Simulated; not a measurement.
# Charge state 0 of V_Cl (site 2) in K2SnCl6 (P2_1/c), part 2 of 3

Aim: the structure, spin and electronic states of V_Cl (site 2) in K2SnCl6 (P2_1/c) with charge 0. The model is a cell of 54 host atoms with 1 Cl taken out.

Plane-wave PAW DFT, PBEsol; relaxation and single points of a defect supercell.

So far: The structure; Relaxing the atoms, PBEsol.

## 3. Levels and charges at this geometry

Level of this step: plane-wave PAW DFT, PBEsol; single point of a neutral defect supercell on the structure relaxed with PBEsol.

The relaxed structure is kept and the sampling changed to a 2×2×2 shifted mesh. This run also reports how far each state near the gap is spread, and the spin density at the nuclei.

The sampling is now a 2×2×2 shifted mesh.

Input file q0_M1.point/input.yaml:

```yaml
crystal:
  checkpoint: "../q0_M1.relax.run"
  host: checkpoint
basis:
  ecutwfc: 420
  xc_grid: 2
hamiltonian:
  xc: pbesol
kpoints:
  mp_grid: { grid: [2, 2, 2], shift: [0.5, 0.5, 0.5] }
magnetization:
  spin_polarized: true
  initial_magnetization: 1
  spin_locking: { lock_magnetization: hard }
scf:
  occupations: { method: fermi_dirac, width: 0.01 }
  max_iter: 100
output:
  forces: true
  eigenvalues: true
  charged_corrections:
    epsilon: 2.87
    static_epsilon: [[6.18, 0.0, -0.06], [0.0, 5.71, 0.0], [-0.06, 0.0, 6.23]]
    defect_position: [0.517569, 0.259547, 0.468699]
  eigenstates: { localisation: true }
  populations: true
  efg: {}
  band_densities: [{ bands: [v1, v1] }, { bands: [c1, c1] }]
  write_density: true
  write_potential: true
  volumetric_format: npy
  elf: true
checkpoint:
  read: "../q0_M1.relax.run"
  write: "../q0_M1.point.run"
  compress: false
  write_wavefunctions: false
  write_every: 100000
```

Launch:

```sh
dft run input.yaml --threads 4 --pin off --max-ram 7536MiB --backend cpu --events-out ev --progress --plain --runs-dir out
```

Numbers of over 12 decimals in the logs are rounded to 6 here.

The log of the run:

```text
[...]
crystal.checkpoint: the structure is that of <dir>, a `relax` run, at its step 5: its result, under pbesol at a charge of 0 e; 53 atoms read, 0 with a starting moment; crystal.structure_sha256 for this input is
Sn: output.efg is read without spin–orbit coupling, which moves field gradients at and beside such atoms by some per cent and up to a factor of two; PAW files take it under magnetization.noncollinear and magnetization.spin_orbit
[...]
Crystal: 53 atoms, lattice volume = 1525.918 Å³
Basis set: ecut = 420 eV, 29843 PW (Γ), exchange–correlation on 216×144×162 points (8 copies of the dense FFT grid, shifted against one another)
Bands: 272, of which v1, the nominal top of the filled ones, is band 219 counted from 1 (218 counted from 0)
Symmetry: 1 space group operations
[...]
k-points: 4 of 8 (time reversal used)
[...]
Stability of the state it starts from, as read at its close in the collinear treatment: not read negative (Ritz values of 1 − χ₀K, real part plus size of imaginary part, from 1.1 to 2.0, by its mixing steps under no symmetry); [...]
Starting moments: Σ|m| = 1 μB on 53 of 53 sites; this step starts from the density that it was given
[...]
iter 1 solved again at ethr=1.33e-7 eV; its pass at ethr=3.10e-3 eV (dr2=5.82e-4 eV) is discarded
[...]
SCF iter   5: F=-91096.548637 eV  HF=-91096.548637 eV  |F-HF|=1.42e-8  |Δ(HF+E_count)|=   7.54e-8  Δρ=5.22e-7 (↑5.11e-7 ↓5.22e-7)  dr2=3.08e-8  dr2_m=2.56e-10  M=1.000 μB ∫|m|=1.094 μB  ethr=2.29e-11  ⟨swp⟩=17.2  Hψ=16734  notcnv=0
SCF 1 converged in 5 iterations: F = -91096.548637 eV  dr2 = 3.08e-8
[...]
SCF converged after 5 iterations
Magnetization: 1.0000 μB (219.0000 up, 218.0000 down)
Absolute magnetization: 1.0578 μB (∫|ρ↑−ρ↓|, with the PAW one-centre terms)
[...]
Per-site moments (μB) at R_I (Å): [(7.598236931650197e-6, 1.301245), (-0.000134353, 1.301941), (4.3856743775698876e-5, 1.302496), [... 50 left out ...]
Free energy (F): -91096.548637 eV
[...]
Internal energy: -91096.548637 eV  (E = F + TS)
E sigma→0 (E₀):  -91096.548637 eV
Fermi energy:    3.801735 (↑ 4.080012, ↓ 2.772258) eV
[...]
--- Forces (eV/Å), atoms counted from 1 ---
  atom   1  K     -0.00242443    -0.00229853     0.00003317
  atom   2  K      0.00617960     0.00680998    -0.00161777
  [... 1 atom left out ...]
  atom   4  K      0.00267692    -0.00615423     0.00075300
  [... 3 atoms left out ...]
  atom   8  K      0.00415854     0.00060189     0.00473057
  [... 3 atoms left out ...]
  atom  12  K     -0.00513217     0.00060655    -0.00488355
  [... 1 atom left out ...]
  atom  14  Sn     0.00516075     0.00651891    -0.00385761
  [... 15 atoms left out ...]
  atom  30  Cl    -0.00425132    -0.00346127    -0.00514084
  [... 4 atoms left out ...]
  atom  35  Cl    -0.00274541     0.00195898     0.00229185
  [... 1 atom left out ...]
  atom  37  Cl     0.00354084     0.00072003     0.00638481
  [... 5 atoms left out ...]
  atom  43  Cl    -0.00305170    -0.00080068    -0.00532526
  [... 5 atoms left out ...]
  atom  49  Cl    -0.00466092     0.00123113     0.01209222
  [... 2 atoms left out ...]
  atom  52  Cl    -0.00057434    -0.00423853    -0.00376005
  [... 1 atom left out ...]
  max |Σ_I F_I| component: 1.32e-5 eV/Å
--- PAW observables at the nuclei: V_zz in 10²¹ V/m², potentials from the cell's mean, atoms counted from 1 ---
  [... 6 lines on atoms farther from the defect left out ...]
  atom   4  K  V_zz =    +1.022738   η = 0.7507   by run symmetry: allowed
            electrostatic potential = -2063.078175 V   contact ρ = 34665.014794 e/Å³   contact ρ_s (e/Å³): all electrons -0.003012, valence -0.003018
  [... 6 lines on atoms farther from the defect left out ...]
  atom   8  K  V_zz =    +0.965988   η = 0.6700   by run symmetry: allowed
[...]
atom  12  K  V_zz =    -0.595272   η = 0.7512   by run symmetry: allowed
[...]
atom  14  Sn V_zz =    +2.033525   η = 0.8276   by run symmetry: allowed
[...]
atom  30  Cl V_zz =   +12.108023   η = 0.1208   by run symmetry: allowed
[...]
atom  35  Cl V_zz =   +11.723043   η = 0.1668   by run symmetry: allowed
[...]
atom  37  Cl V_zz =   +17.369494   η = 0.0764   by run symmetry: allowed
[...]
atom  43  Cl V_zz =   +17.255491   η = 0.0902   by run symmetry: allowed
[...]
atom  49  Cl V_zz =   +12.951479   η = 0.0518   by run symmetry: allowed
[...]
atom  52  Cl V_zz =   +12.438654   η = 0.1187   by run symmetry: allowed
[...]
--- Band table (eV; the first three rows and the last of 8) ---
[...]
[... further k-points left out ...]
--- Löwdin populations: 53 sites ---
  site symbol       q [e]    m [muB]
     0      K      8.2448     0.0000
     1      K      8.2467     0.0014
  [... 1 atom left out ...]
     3      K      8.2399     0.0016
  [... 3 atoms left out ...]
     7      K      8.2311     0.0009
  [... 3 atoms left out ...]
    11      K      8.2413     0.0023
  [... 1 atom left out ...]
    13     Sn     13.1655     0.4042
  [... 15 atoms left out ...]
    29     Cl      7.4297     0.1245
  [... 4 atoms left out ...]
    34     Cl      7.4376     0.1239
  [... 1 atom left out ...]
    36     Cl      7.3885     0.0009
  [... 5 atoms left out ...]
    42     Cl      7.3852     0.0007
  [... 5 atoms left out ...]
    48     Cl      7.4165     0.1391
  [... 2 atoms left out ...]
    51     Cl      7.4274     0.1341
  [... 1 atom left out ...]
  spilling = 0.004166 (of n_electrons = 437.000000)
--- Band densities, each state counted as filled ---
  window                                       electrons  max residual (eV)  cut levels
  bands: [v1, v1]                    1.000000 + 1.000000             1.9e-4           0
  bands: [c1, c1]                    1.000000 + 1.000000             1.9e-4           0
```

It took 1.8 min on 4 threads of Intel Xeon 6975P-C (Granite Rapids), shared host; peak memory 5.2 GiB; 6.9 min of CPU time.

In the SCF lines HF is the Harris–Foulkes energy and dr2 the Hartree energy of the density residual, in eV; the loop may stop once dr2 is under the threshold and the program's other checks hold. Hψ counts applications of the Hamiltonian.

Under PBEsol at a 2×2×2 shifted mesh the largest force component on this structure is 0.01 eV/Å.

States next to the filling edge at the first k-point, on the run's own zero (eigenstates.tsv). The participation number counts the atoms that a state is spread over, of 53; bands count from 0.

```csv
spin,band,energy (eV),occupation,participation,largest share on,share
down,212,1.343,1.00,27.9,Cl42,0.06
down,213,1.370,1.00,22.1,Cl47,0.09
down,214,1.376,1.00,28.9,Cl49,0.07
down,215,1.386,1.00,22.2,Cl27,0.07
down,216,1.420,1.00,30.6,Cl52,0.06
down,217,1.508,1.00,7.6,Cl52,0.21
down,218,4.021,0.00,5.4,Sn14,0.33
down,219,4.607,0.00,23.7,Sn16,0.10
down,220,4.764,0.00,22.0,Sn18,0.12
down,221,4.933,0.00,26.7,Sn18,0.09
down,222,4.942,0.00,27.0,Sn17,0.09
up,213,1.362,1.00,26.2,Cl29,0.07
up,214,1.367,1.00,20.9,Cl43,0.09
up,215,1.379,1.00,21.5,Cl25,0.08
up,216,1.402,1.00,28.8,Cl50,0.06
up,217,1.463,1.00,11.3,Cl52,0.15
up,218,3.594,1.00,5.1,Sn14,0.34
up,219,4.605,0.00,23.7,Sn16,0.10
up,220,4.751,0.00,20.8,Sn18,0.12
up,221,4.931,0.00,26.7,Sn18,0.09
up,222,4.941,0.00,27.3,Sn17,0.09
up,223,4.964,0.00,21.7,Sn16,0.11
```

Under PBEsol at the first k-point of a 2×2×2 shifted mesh, the highest filled state is spin up, spread over 5 of 53 atoms, and the lowest empty one, 0.43 eV above it, is spin down, spread over 5 of 53 atoms.

Valence electrons by atom (Löwdin), nearest atoms first, with the excess over far atoms of the same element, which can also hold differences between inequivalent host sites (the log counts sites from 0):

```csv
atom,distance from the centre (Å),electrons,excess
Sn14,2.46,13.166,0.286
Cl52,3.36,7.427,0.041
Cl35,3.44,7.438,0.051
K8,3.48,8.231,-0.014
Cl49,3.48,7.416,0.030
Cl30,3.51,7.430,0.043
K12,3.56,8.241,-0.003
Cl37,3.64,7.389,0.002
```

The largest moments in the atoms' spheres: Sn14 0.18, Cl49 0.12, Cl52 0.12, Cl35 0.11, Cl30 0.11, Cl28 0.02 μB.

Isotropic hyperfine couplings from the contact spin densities (Fermi contact term with core polarisation, no dipolar part), the largest:

```csv
atom,isotope,distance from the centre (Å),contact spin density (e/Å³),A (MHz)
Sn14,119Sn,2.46,64.2,-15941.9
Sn17,119Sn,5.36,0.361,-89.7
Sn16,119Sn,7.45,0.352,-87.5
Sn18,119Sn,5.85,0.323,-80.3
Sn13,119Sn,6.05,0.176,-43.8
Cl52,35Cl,3.36,0.553,35.9
Cl49,35Cl,3.48,0.525,34.1
Cl35,35Cl,3.44,0.518,33.6
Cl30,35Cl,3.51,0.487,31.7
Sn15,119Sn,5.42,0.108,-26.9
```

Spin density in the ab plane at fractional z = 0.469, through the centre, with atoms of Sn and Cl within 0.45 Å of it.

Ten even steps from '0' (-0.02 e/Å³) to '9' (0.10 e/Å³), each cell a mean:
```
11111111112477265123323321111111111111111111
11111111112453132112222211111111111111111111
11111111112221111111111111111111111111111111
11111111111111111111111111111111111111111111
11111111111111111111221111111111111111111111
11111111111111111111111111111111111111111111
11111111111111111111111111111111111111111111
11111111111111111111111111111111111111111111
11111111111111111111111111111111111111111111
11111111111111111111111111111111111111111111
11111111111111111111111111111111111111111111
11111111111111111111111111111111111111111111
11111111111111111111111111111111111111111111
11111111111111111111111111111111111111111111
11111111111111111111111111111111111111111111
11111111111111111111111111111111111111111111
11111111111111111111111111111111111111111111
11111111111111111111111111111111111111111111
11111111111111111111122222111111111111111111
11111111111111111112234432111111111111111111
11111111111111111112467642112111111111111111
11111111111111122124799852123112211111111111
11111111111121244225754642133112211111111111
11111111112243277224401431122112111111111111
```
Columns run along a (15.9 Å), rows up along b (10.1 Å). Atoms in or near the plane, at fractional coordinates: Sn at (0.17, 0.33), Sn at (0.50, 0.00), Sn at (0.83, 0.67), Cl at (0.19, 0.59), Cl at (0.85, 0.92), Cl at (0.32, 0.98), Cl at (0.66, 0.65), Cl at (0.00, 0.31).

Valence density in the ab plane at fractional z = 0.469, through the centre, with atoms of Sn and Cl within 0.45 Å of it. It is the smooth field of the valence electrons, not physical close to the nuclei.

Values in units of 1e0 e/Å³, 13 rows by 16 columns, each cell a mean:
```
0.0 0.1 0.0 0.1 1.0 1.2 0.4 1.9 0.8 0.1 0.2 0.1 0.3 1.2 1.1 0.1
0.0 0.0 0.0 0.0 0.3 0.4 0.1 0.4 0.2 0.0 0.0 0.0 0.4 1.4 0.6 0.0
0.3 0.0 0.0 0.0 0.0 0.0 0.2 1.1 0.4 0.0 0.1 0.1 0.2 0.5 0.2 0.3
0.6 0.0 0.1 0.2 0.1 0.0 0.4 1.0 0.2 0.1 0.8 0.7 0.9 3.8 0.4 1.0
0.3 0.1 0.8 1.2 0.2 0.0 0.1 0.2 0.0 0.3 1.3 1.1 1.9 4.6 0.3 0.7
0.0 0.1 1.2 1.1 0.1 0.0 0.0 0.0 0.0 0.2 1.1 0.4 0.4 0.4 0.1 0.1
0.0 0.1 0.7 0.4 0.1 0.2 0.0 0.0 0.0 0.0 0.1 0.1 0.7 0.6 0.1 0.0
0.6 0.2 1.5 0.6 0.5 0.9 0.1 0.0 0.0 0.0 0.0 0.2 1.4 0.7 0.0 0.3
1.3 0.7 5.9 1.0 0.8 0.8 0.1 0.0 0.0 0.0 0.0 0.1 0.5 0.2 0.1 1.0
1.0 0.4 1.1 0.2 0.2 0.1 0.0 0.0 0.0 0.0 0.0 0.0 0.0 0.0 0.1 1.2
0.1 0.2 0.5 0.1 0.0 0.0 0.0 0.0 0.1 0.0 0.1 0.1 0.0 0.0 0.0 0.2
0.1 0.8 1.1 0.1 0.1 0.3 0.2 0.4 0.5 0.2 0.8 0.3 0.0 0.0 0.0 0.0
0.1 0.6 0.5 0.1 0.6 1.4 0.5 3.3 2.5 0.4 1.0 0.3 0.0 0.4 0.3 0.0
```
Columns run along a (15.9 Å), rows up along b (10.1 Å). Atoms in or near the plane, at fractional coordinates: Sn at (0.17, 0.33), Sn at (0.50, 0.00), Sn at (0.83, 0.67), Cl at (0.19, 0.59), Cl at (0.85, 0.92), Cl at (0.32, 0.98), Cl at (0.66, 0.65), Cl at (0.00, 0.31).

ELF in the ab plane at fractional z = 0.469, through the centre, with atoms of Sn and Cl within 0.45 Å of it. It is the smooth field of the valence electrons, not physical close to the nuclei.

Values, 13 rows by 16 columns, each cell a mean:
```
0.08 0.34 0.19 0.20 0.81 0.69 0.44 0.22 0.20 0.35 0.65 0.18 0.58 0.70 0.84 0.27
0.17 0.02 0.00 0.16 0.74 0.65 0.19 0.43 0.32 0.06 0.07 0.03 0.65 0.73 0.65 0.12
0.74 0.13 0.01 0.03 0.12 0.09 0.51 0.84 0.70 0.07 0.29 0.25 0.27 0.47 0.23 0.58
0.82 0.14 0.31 0.54 0.24 0.07 0.76 0.88 0.55 0.24 0.82 0.73 0.23 0.14 0.35 0.84
0.60 0.20 0.80 0.80 0.58 0.04 0.45 0.51 0.12 0.54 0.68 0.73 0.20 0.12 0.37 0.82
0.12 0.40 0.76 0.71 0.37 0.05 0.03 0.02 0.02 0.62 0.85 0.50 0.25 0.28 0.13 0.37
0.17 0.20 0.65 0.50 0.22 0.62 0.22 0.00 0.01 0.38 0.47 0.21 0.71 0.73 0.16 0.06
0.77 0.28 0.21 0.22 0.66 0.87 0.42 0.01 0.00 0.04 0.04 0.57 0.87 0.83 0.17 0.58
0.69 0.40 0.07 0.25 0.78 0.85 0.34 0.00 0.00 0.00 0.04 0.53 0.77 0.47 0.22 0.77
0.74 0.27 0.22 0.17 0.54 0.50 0.07 0.04 0.19 0.03 0.04 0.07 0.14 0.04 0.37 0.82
0.33 0.38 0.63 0.23 0.05 0.09 0.08 0.36 0.61 0.16 0.52 0.39 0.02 0.00 0.20 0.67
0.19 0.81 0.86 0.39 0.26 0.70 0.40 0.41 0.41 0.39 0.85 0.72 0.07 0.07 0.08 0.05
0.31 0.84 0.78 0.17 0.71 0.75 0.55 0.19 0.20 0.51 0.87 0.60 0.16 0.67 0.70 0.17
```
Columns run along a (15.9 Å), rows up along b (10.1 Å). Atoms in or near the plane, at fractional coordinates: Sn at (0.17, 0.33), Sn at (0.50, 0.00), Sn at (0.83, 0.67), Cl at (0.19, 0.59), Cl at (0.85, 0.92), Cl at (0.32, 0.98), Cl at (0.66, 0.65), Cl at (0.00, 0.31).

[end of part 2 of 3]

[Logs are printed without paths, hosts, clocks, repeated set-up lines and the standing remarks that a program may print on its own settings, such as how far it seeks lower states.]

[Hosts, paths, dates, database ids (printed as entryN), source tags and the programs' standing remarks are cut or masked in the printed files.]

[A defect's name tells the site on which it was built; relaxed atoms can leave that site.]

[For some hosts the program warned that the k-mesh of the response run may be too coarse for force constants and the static dielectric constant; such warnings are not shown here.]
